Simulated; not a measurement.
## SrHfO3 (P4mm): band gap by G0W0 on LDA

Wanted: the gap of SrHfO3 (P4mm) with a many-body correction, and the time that it takes.

Method: LDA, then G0W0 on it, plane waves, PAW.

### 1. The structure

Symmetry: P4mm, No. 99, tetragonal system. The conventional cell has a = 4.138 Å, b = 4.138 Å, c = 4.147 Å, α = 90.00°, β = 90.00°, γ = 90.00°. Sr has 12 O at 2.82 to 3.05 Å nearest. Hf has 6 O at 2.04 to 2.10 Å nearest. O has 2 Hf at 2.07 Å and 4 Sr at 2.82 to 3.05 Å nearest. O has 2 Hf at 2.04 to 2.10 Å and 4 Sr at 2.93 Å nearest. Farther neighbours and most contacts between anions are not listed.

The cell and positions are those that the Materials Project relaxed with its own functionals (PBE, PBE+U or r2SCAN), kept fixed. Spin-orbit coupling is left out unless a step names it.

The logs state that the PAW files were generated under PBE.

### 2. Bands along the symmetry lines

Levels along a band path and on the mesh show where this functional puts the band edges.

This step: DFT, LDA, plane waves, PAW; PAW set soft_1.

input.yaml

```yaml
crystal:
  lattice:
    - [4.138109, 0.0, 0.0]
    - [0.0, 4.138109, 0.0]
    - [0.0, 0.0, 4.146736]
  atoms:
    - { symbol: Sr, position: [0.5, 0.5, 0.514816] }
    - { symbol: Hf, position: [0.0, 0.0, 0.992819] }
    - { symbol: O, position: [0.5, 0.0, 0.975217] }
    - { symbol: O, position: [0.0, 0.5, 0.975217] }
    - { symbol: O, position: [0.0, 0.0, 0.485932] }
kpoints:
  mp_grid: { grid: [6, 6, 6] }
  band_path:
    path:
      - [[0.0, 0.0, 0.0], [0.0, 0.5, 0.0], [0.5, 0.5, 0.0], [0.0, 0.0, 0.0], [0.0, 0.0, 0.5], [0.0, 0.5, 0.5], [0.5, 0.5, 0.5], [0.0, 0.0, 0.5]]
      - [[0.0, 0.5, 0.0], [0.0, 0.5, 0.5]]
      - [[0.5, 0.5, 0.0], [0.5, 0.5, 0.5]]
    npoints: 10
hamiltonian:
  xc: lda
  pseudopotentials: { kind: paw, paw: { folder: soft_1 }, xc_functional: pbe }
scf:
  occupations: { method: fermi_dirac, width: 0.02 }
  n_extra_bands: 5
output:
  eigenvalues: true
  write_density: true
  write_potential: true
  elf: true
  volumetric_format: npy
```

Started as:

```
$ dft run input.yaml --threads 3 --pin off --max-ram 92160MiB --backend cuda --events-out ev --progress --plain --runs-dir out --devices 1 --max-vram 13GiB
```

Numbers of over 12 decimals in the logs are rounded to 6 here.

Output:

```text
scf.n_extra_bands = 5 over 27 filled bands (N_el = 54.0): the run solves 32 bands
GPUs: using 1 of 1 available (devices: 1).
Engine: dft, x86_64-unknown-linux-gnu
Pseudopotentials: kind: paw
Pseudopotential: Sr, paw, valence charge 10, recommended cutoff 420 eV (normal), soft_1/Sr.paw
Pseudopotential: Hf, paw, valence charge 26, recommended cutoff 420 eV (normal), soft_1/Hf.paw
Pseudopotential: O, paw, valence charge 6, recommended cutoff 420 eV (normal), soft_1/O.paw
Functional definition: SPW92
  exchange = slater_x
  correlation = pw_c
device memory: the entry about to start is reckoned to put 1.9 GiB on a device that reports 47.7 GiB free (of which the cap on the GPU budget leaves the run 13.0 GiB)
GPU FFT provider: cuFFT
GPU libraries: cuBLAS 13.8.2, cuFFT 12.4.0, cuSOLVER 12.3.4
Crystal: 5 atoms, lattice volume = 71.008 Å³
Basis set: ecut = 420 eV, 1357 PW (Γ)
Bands: 32, of which v1, the nominal top of the filled ones, is band 27 counted from 1 (26 counted from 0)
Symmetry: 8 space group operations
Space group: P4mm (ITA 99), of the structure as read, at distance tolerance 4.1e-5 Å
k-points: 40 of 216 (time reversal used)
Non-local potential: Sr, projectors of the file, l = 0: 3, l = 1: 2, l = 2: 2
Non-local potential: Hf, projectors of the file, l = 0: 3, l = 1: 2, l = 2: 2, l = 3: 3
Non-local potential: O, projectors of the file, l = 0: 2, l = 1: 2, l = 2: 1
PAW form: soft (Blöchl's): semilocal exchange-correlation on the pseudo side does not see the compensation charge
PAW frozen core: Sr, regenerated for the run's functional, and the local potential with it (the file was generated under x = pbe(κ = 0.804, μ = 0.219515), c = pbe(β = 0.066725))
PAW frozen core: Hf, regenerated for the run's functional, and the local potential with it (the file was generated under x = pbe(κ = 0.804, μ = 0.219515), c = pbe(β = 0.066725))
PAW frozen core: O, regenerated for the run's functional, and the local potential with it (the file was generated under x = pbe(κ = 0.804, μ = 0.219515), c = pbe(β = 0.066725))
PAW one-centre angular grid: Sr, 110 points (default); XC on 64 Gauss nodes
PAW one-centre angular grid: Hf, 590 points (default); XC on 64 Gauss nodes
PAW one-centre angular grid: O, 110 points (default); XC on 64 Gauss nodes
Initial density: superposition of atomic densities (chi_scale 0.1, normalization cell, long waves kept (reshape's long-wave potential 0.00 eV rms))
Initial wavefunctions: pseudopotential atomic-orbital guess
GPU buffer pool allocated for 27000 grid points (all kernels)
GPU transforms: local potential and band sums: pruned to the plane-wave sphere, on 27×27×27
Functional: x = slater, c = lda
SCF iter   1: F=—  HF=-20598.502620 eV  |F-HF|=—  |Δ(HF+E_count)|=         —  Δρ=9.30e-2  dr2=5.12e0  ethr=3.10e-3  ⟨swp⟩=8.9  Hψ=6397  notcnv=0
preconditioner: auto → Resta (q_TF=auto, 2.607 Å⁻¹)  ε∞=4.8  [insulator: Δε(μ)=2.079 eV  Ē_g=15.088 eV  σ=0.020 eV  W_gap=1.00  n_scr=18 (ndim 8)  ℏωp=29.2 eV  f_vac=0.000  D(μ)=0.00/eV (n_scr^D=0)  ε∞_Penn≈4.8]
SCF iter   2: F=—  HF=-20597.318691 eV  |F-HF|=—  |Δ(HF+E_count)|=    1.18e0  Δρ=3.42e-2  dr2=7.40e-1  ethr=3.10e-3  ⟨swp⟩=3.1  Hψ=2972  notcnv=0  defer=40
SCF iter   3: F=—  HF=-20597.123081 eV  |F-HF|=—  |Δ(HF+E_count)|=   1.96e-1  Δρ=1.84e-2  dr2=2.18e-1  ethr=1.37e-3  ⟨swp⟩=2.0  Hψ=2081  notcnv=0  defer=40
SCF iter   4: F=—  HF=-20597.075914 eV  |F-HF|=—  |Δ(HF+E_count)|=   4.72e-2  Δρ=5.92e-3  dr2=1.48e-2  ethr=4.03e-4  ⟨swp⟩=3.0  Hψ=2652  notcnv=0  defer=40
SCF iter   5: F=—  HF=-20597.078971 eV  |F-HF|=—  |Δ(HF+E_count)|=   3.06e-3  Δρ=2.14e-3  dr2=3.10e-3  ethr=2.73e-5  ⟨swp⟩=2.4  Hψ=2436  notcnv=0  defer=40
SCF iter   6: F=—  HF=-20597.077610 eV  |F-HF|=—  |Δ(HF+E_count)|=   1.36e-3  Δρ=4.43e-4  dr2=1.43e-4  ethr=5.74e-6  ⟨swp⟩=2.0  Hψ=2468  notcnv=0  defer=40
SCF iter   7: F=—  HF=-20597.077697 eV  |F-HF|=—  |Δ(HF+E_count)|=   8.66e-5  Δρ=1.69e-4  dr2=2.01e-5  ethr=2.65e-7  ⟨swp⟩=2.0  Hψ=2320  notcnv=0  defer=40
SCF iter   8: F=—  HF=-20597.077900 eV  |F-HF|=—  |Δ(HF+E_count)|=   2.02e-4  Δρ=6.08e-5  dr2=2.57e-6  ethr=3.73e-8  ⟨swp⟩=2.0  Hψ=2227  notcnv=0  defer=40
SCF iter   9: F=—  HF=-20597.077900 eV  |F-HF|=—  |Δ(HF+E_count)|=   1.93e-7  Δρ=5.72e-5  dr2=1.82e-6  ethr=4.75e-9  ⟨swp⟩=2.0  Hψ=2094  notcnv=0  defer=40
SCF iter  10: F=-20597.077899 eV  HF=-20597.077899 eV  |F-HF|=1.60e-8  |Δ(HF+E_count)|=   3.83e-7  Δρ=9.32e-6  dr2=4.97e-8  ethr=1.85e-10  ⟨swp⟩=9.2  Hψ=5065  notcnv=0
SCF 1 converged in 10 iterations: F = -20597.077899 eV  dr2 = 4.97e-8
  greatest PAW one-centre occupation: 0.998 electrons in one spin orbital (limit 2), on the Hf atom at site 1 (counted from 0), in its partial waves of l = 3
device memory: the entry about to start is reckoned to put 2.7 GiB on a device that reports 52.3 GiB free (of which the cap on the GPU budget leaves the run 13.0 GiB)
NSCF: frozen V_eff on 93 k-points, pencils in batches of 32, up to order 144
SCF converged after 10 iterations
Free energy (F): -20597.077899 eV
Harris-Foulkes:  -20597.077899 eV  (|F-HF|=1.60e-8)
Internal energy: -20597.077899 eV  (E = F + TS)
E sigma→0 (E₀):  -20597.077899 eV
Fermi energy:    11.559495 eV
--- Per-component energies (eV) ---
  E_band       = -186.792703
  E_kinetic    = 1140.064154
  E_local      = -9608.721110  (includes V_loc(G=0)·N_el)
  E_nonlocal   = 478.511797
  E_hartree    = 4368.954266
  E_xc         = -649.432341
  E_vxc        = -682.478760  (∫ρ·V_xc dr)
  E_paw        = -10506.126242  (= ΣΔE_a)
  E_vpaw       = -252.073398  (= ΣTr[D̂ρ^β])
  E_aug_tail   = 0.002434  (compensation charges beyond the density's cutoff)
  E_ewald      = -5823.372846
  E_core_change = 3.041987  (= ΣΔE_core)
  E_smearing   = -0.000000  (= −TS)
  E_closure    = 0.000000  (closes the sum)
  Σ components = -20597.077899   (vs F -20597.077899, Δ=0.00e0)
--- Band table (eV; the first three rows and the last of 40) ---
  k-point 0: bands = [... 23 lower, 8.7714, 9.4893, 9.4893, 9.5126, 13.3495, 13.4279, 13.4279, 14.0693, ... 1 higher]
  k-point 1: bands = [... 23 lower, 8.5766, 8.7290, 9.4182, 9.4182, 13.4600, 14.0499, 14.0499, 14.6427, ... 1 higher]
  k-point 2: bands = [... 23 lower, 8.0303, 8.2611, 9.3381, 9.3381, 13.7187, 15.3349, 15.3349, 15.6387, ... 1 higher]
  k-point 39: bands = [... 23 lower, 6.3021, 9.7123, 9.7380, 9.7380, 15.8637, 15.8637, 15.8800, 17.4412, ... 1 higher]
```

Run time: 7.1 s. Hardware: 1 × NVIDIA H100 80GB HBM3 (shared by 6 runs) with 3 threads of AMD EPYC 7R13 (Zen 3), shared host; peak memory 0.94 GiB; 7 s of CPU time.

In the SCF lines HF is the Harris–Foulkes energy and dr2 the Hartree energy of the density residual, in eV; the loop may stop once dr2 is under the threshold and the program's other checks hold. Hψ counts applications of the Hamiltonian.

This step gave:

```yaml
filled_bands: 27
gap: 3.611 eV
valence_top_at: A
conduction_bottom_at: Γ
least_direct_gap: 3.837 eV
```

Over mesh and path the gap is 3.611 eV, from k = (0.500, 0.500, 0.500) to k = Γ. The least direct gap found is 3.837 eV, at k = Γ.

The electronic bands at the labelled points (eV, zero at the top of the highest nominally filled band):

```csv
point,band 24,band 25,band 26,band 27,band 28,band 29,band 30,band 31
Γ,-0.97,-0.25,-0.25,-0.23,3.61,3.69,3.69,4.33
halfway,-1.44,-1.29,-0.39,-0.36,3.90,4.84,4.89,5.43
X,-2.00,-1.57,-0.46,-0.43,4.20,6.04,6.32,6.55
halfway,-1.61,-1.27,-0.73,-0.54,5.26,6.22,6.38,7.07
M,-1.37,-1.37,-0.91,-0.09,6.29,6.29,6.65,6.87
halfway,-1.49,-1.18,-0.64,-0.60,5.04,5.05,5.30,6.19
Γ,-0.97,-0.25,-0.25,-0.23,3.61,3.69,3.69,4.33
halfway,-1.48,-1.33,-0.37,-0.37,3.84,4.93,4.93,5.43
Z,-1.95,-1.62,-0.43,-0.43,4.14,6.36,6.40,6.40
halfway,-1.63,-1.30,-0.74,-0.51,5.26,6.35,6.35,6.91
R,-1.40,-1.39,-0.91,-0.06,6.31,6.34,6.58,6.88
halfway,-2.53,-0.57,-0.55,-0.03,6.24,6.41,6.54,7.37
A,-3.44,-0.03,0.00,0.00,6.13,6.13,6.14,7.70
halfway,-2.40,-0.80,-0.67,-0.42,5.74,6.27,6.74,7.21
Z,-1.95,-1.62,-0.43,-0.43,4.14,6.36,6.40,6.40
jump to X,-2.00,-1.57,-0.46,-0.43,4.20,6.04,6.32,6.55
halfway,-1.63,-1.29,-0.75,-0.51,5.30,6.27,6.30,6.97
R,-1.40,-1.39,-0.91,-0.06,6.31,6.34,6.58,6.88
jump to M,-1.37,-1.37,-0.91,-0.09,6.29,6.29,6.65,6.87
halfway,-2.56,-0.55,-0.55,-0.06,6.39,6.39,6.41,7.41
A,-3.44,-0.03,0.00,0.00,6.13,6.13,6.14,7.70
```

ELF in the ac plane at fractional y = 0.000, with atoms of Hf and O within 0.2 Å of it. It is the smooth field of the valence electrons, not physical close to the nuclei.

Ten even steps from '0' (0.02) to '9' (0.85), each cell a mean:
```
99735964893499
99515988983279
54103789861024
22101366530112
88630012101478
89861000003799
47973000015896
58973000015897
99861000003699
66520012101356
22101366530012
76313789861146
99724998982389
99835964893499
```
Columns run along a (4.1 Å), rows up along c (4.1 Å). Atoms in or near the plane, at fractional coordinates: Hf at (0.00, 0.99), O at (0.50, 0.98), O at (0.00, 0.49).

Valence density in the ac plane at fractional y = 0.000, with atoms of Hf and O within 0.2 Å of it. It is the smooth field of the valence electrons, not physical close to the nuclei.

Ten steps, logarithmic in the rise over the least value, from '0' (0 e/Å³) to '9' (49 e/Å³), each cell a mean:
```
98422355431268
75311244321146
32100122110012
11000000000011
32100000000012
43210000000124
65210000000135
55210000000135
43100000000123
22100000000012
21100000000012
43110122110124
87311244321257
98522355431269
```
Columns run along a (4.1 Å), rows up along c (4.1 Å). Atoms in or near the plane, at fractional coordinates: Hf at (0.00, 0.99), O at (0.50, 0.98), O at (0.00, 0.49).

[end of part 1 of 2]

[Paths, hosts, dates, memory and timing lines, banners, echoed tables and standing remarks are left out of the program output.]

[Logs are printed without paths, hosts, clocks, repeated set-up lines and the standing remarks that a program may print on its own settings, such as how far it seeks lower states.]

[Runs of the session that timed out or met a known fault of the program may be left out.]

[Cells called generated may have been cut or substituted from an entry of the Crystallography Open Database or the Materials Project.]

[Hosts, paths, dates, database ids (printed as entryN), source tags and the programs' standing remarks are cut or masked in the printed files.]

[Where an RPA ε∞ is given, it is that of the G0W0 mesh and is not shown converged in it. Names of k-points follow the symmetry that the program found, which can be lower than the space group named. Band edges on a path are those of the sampled points; other points can move an edge, and change direct to indirect where valleys lie close.]

[Hybrid gaps are those of their k-mesh and are not shown converged in it.]
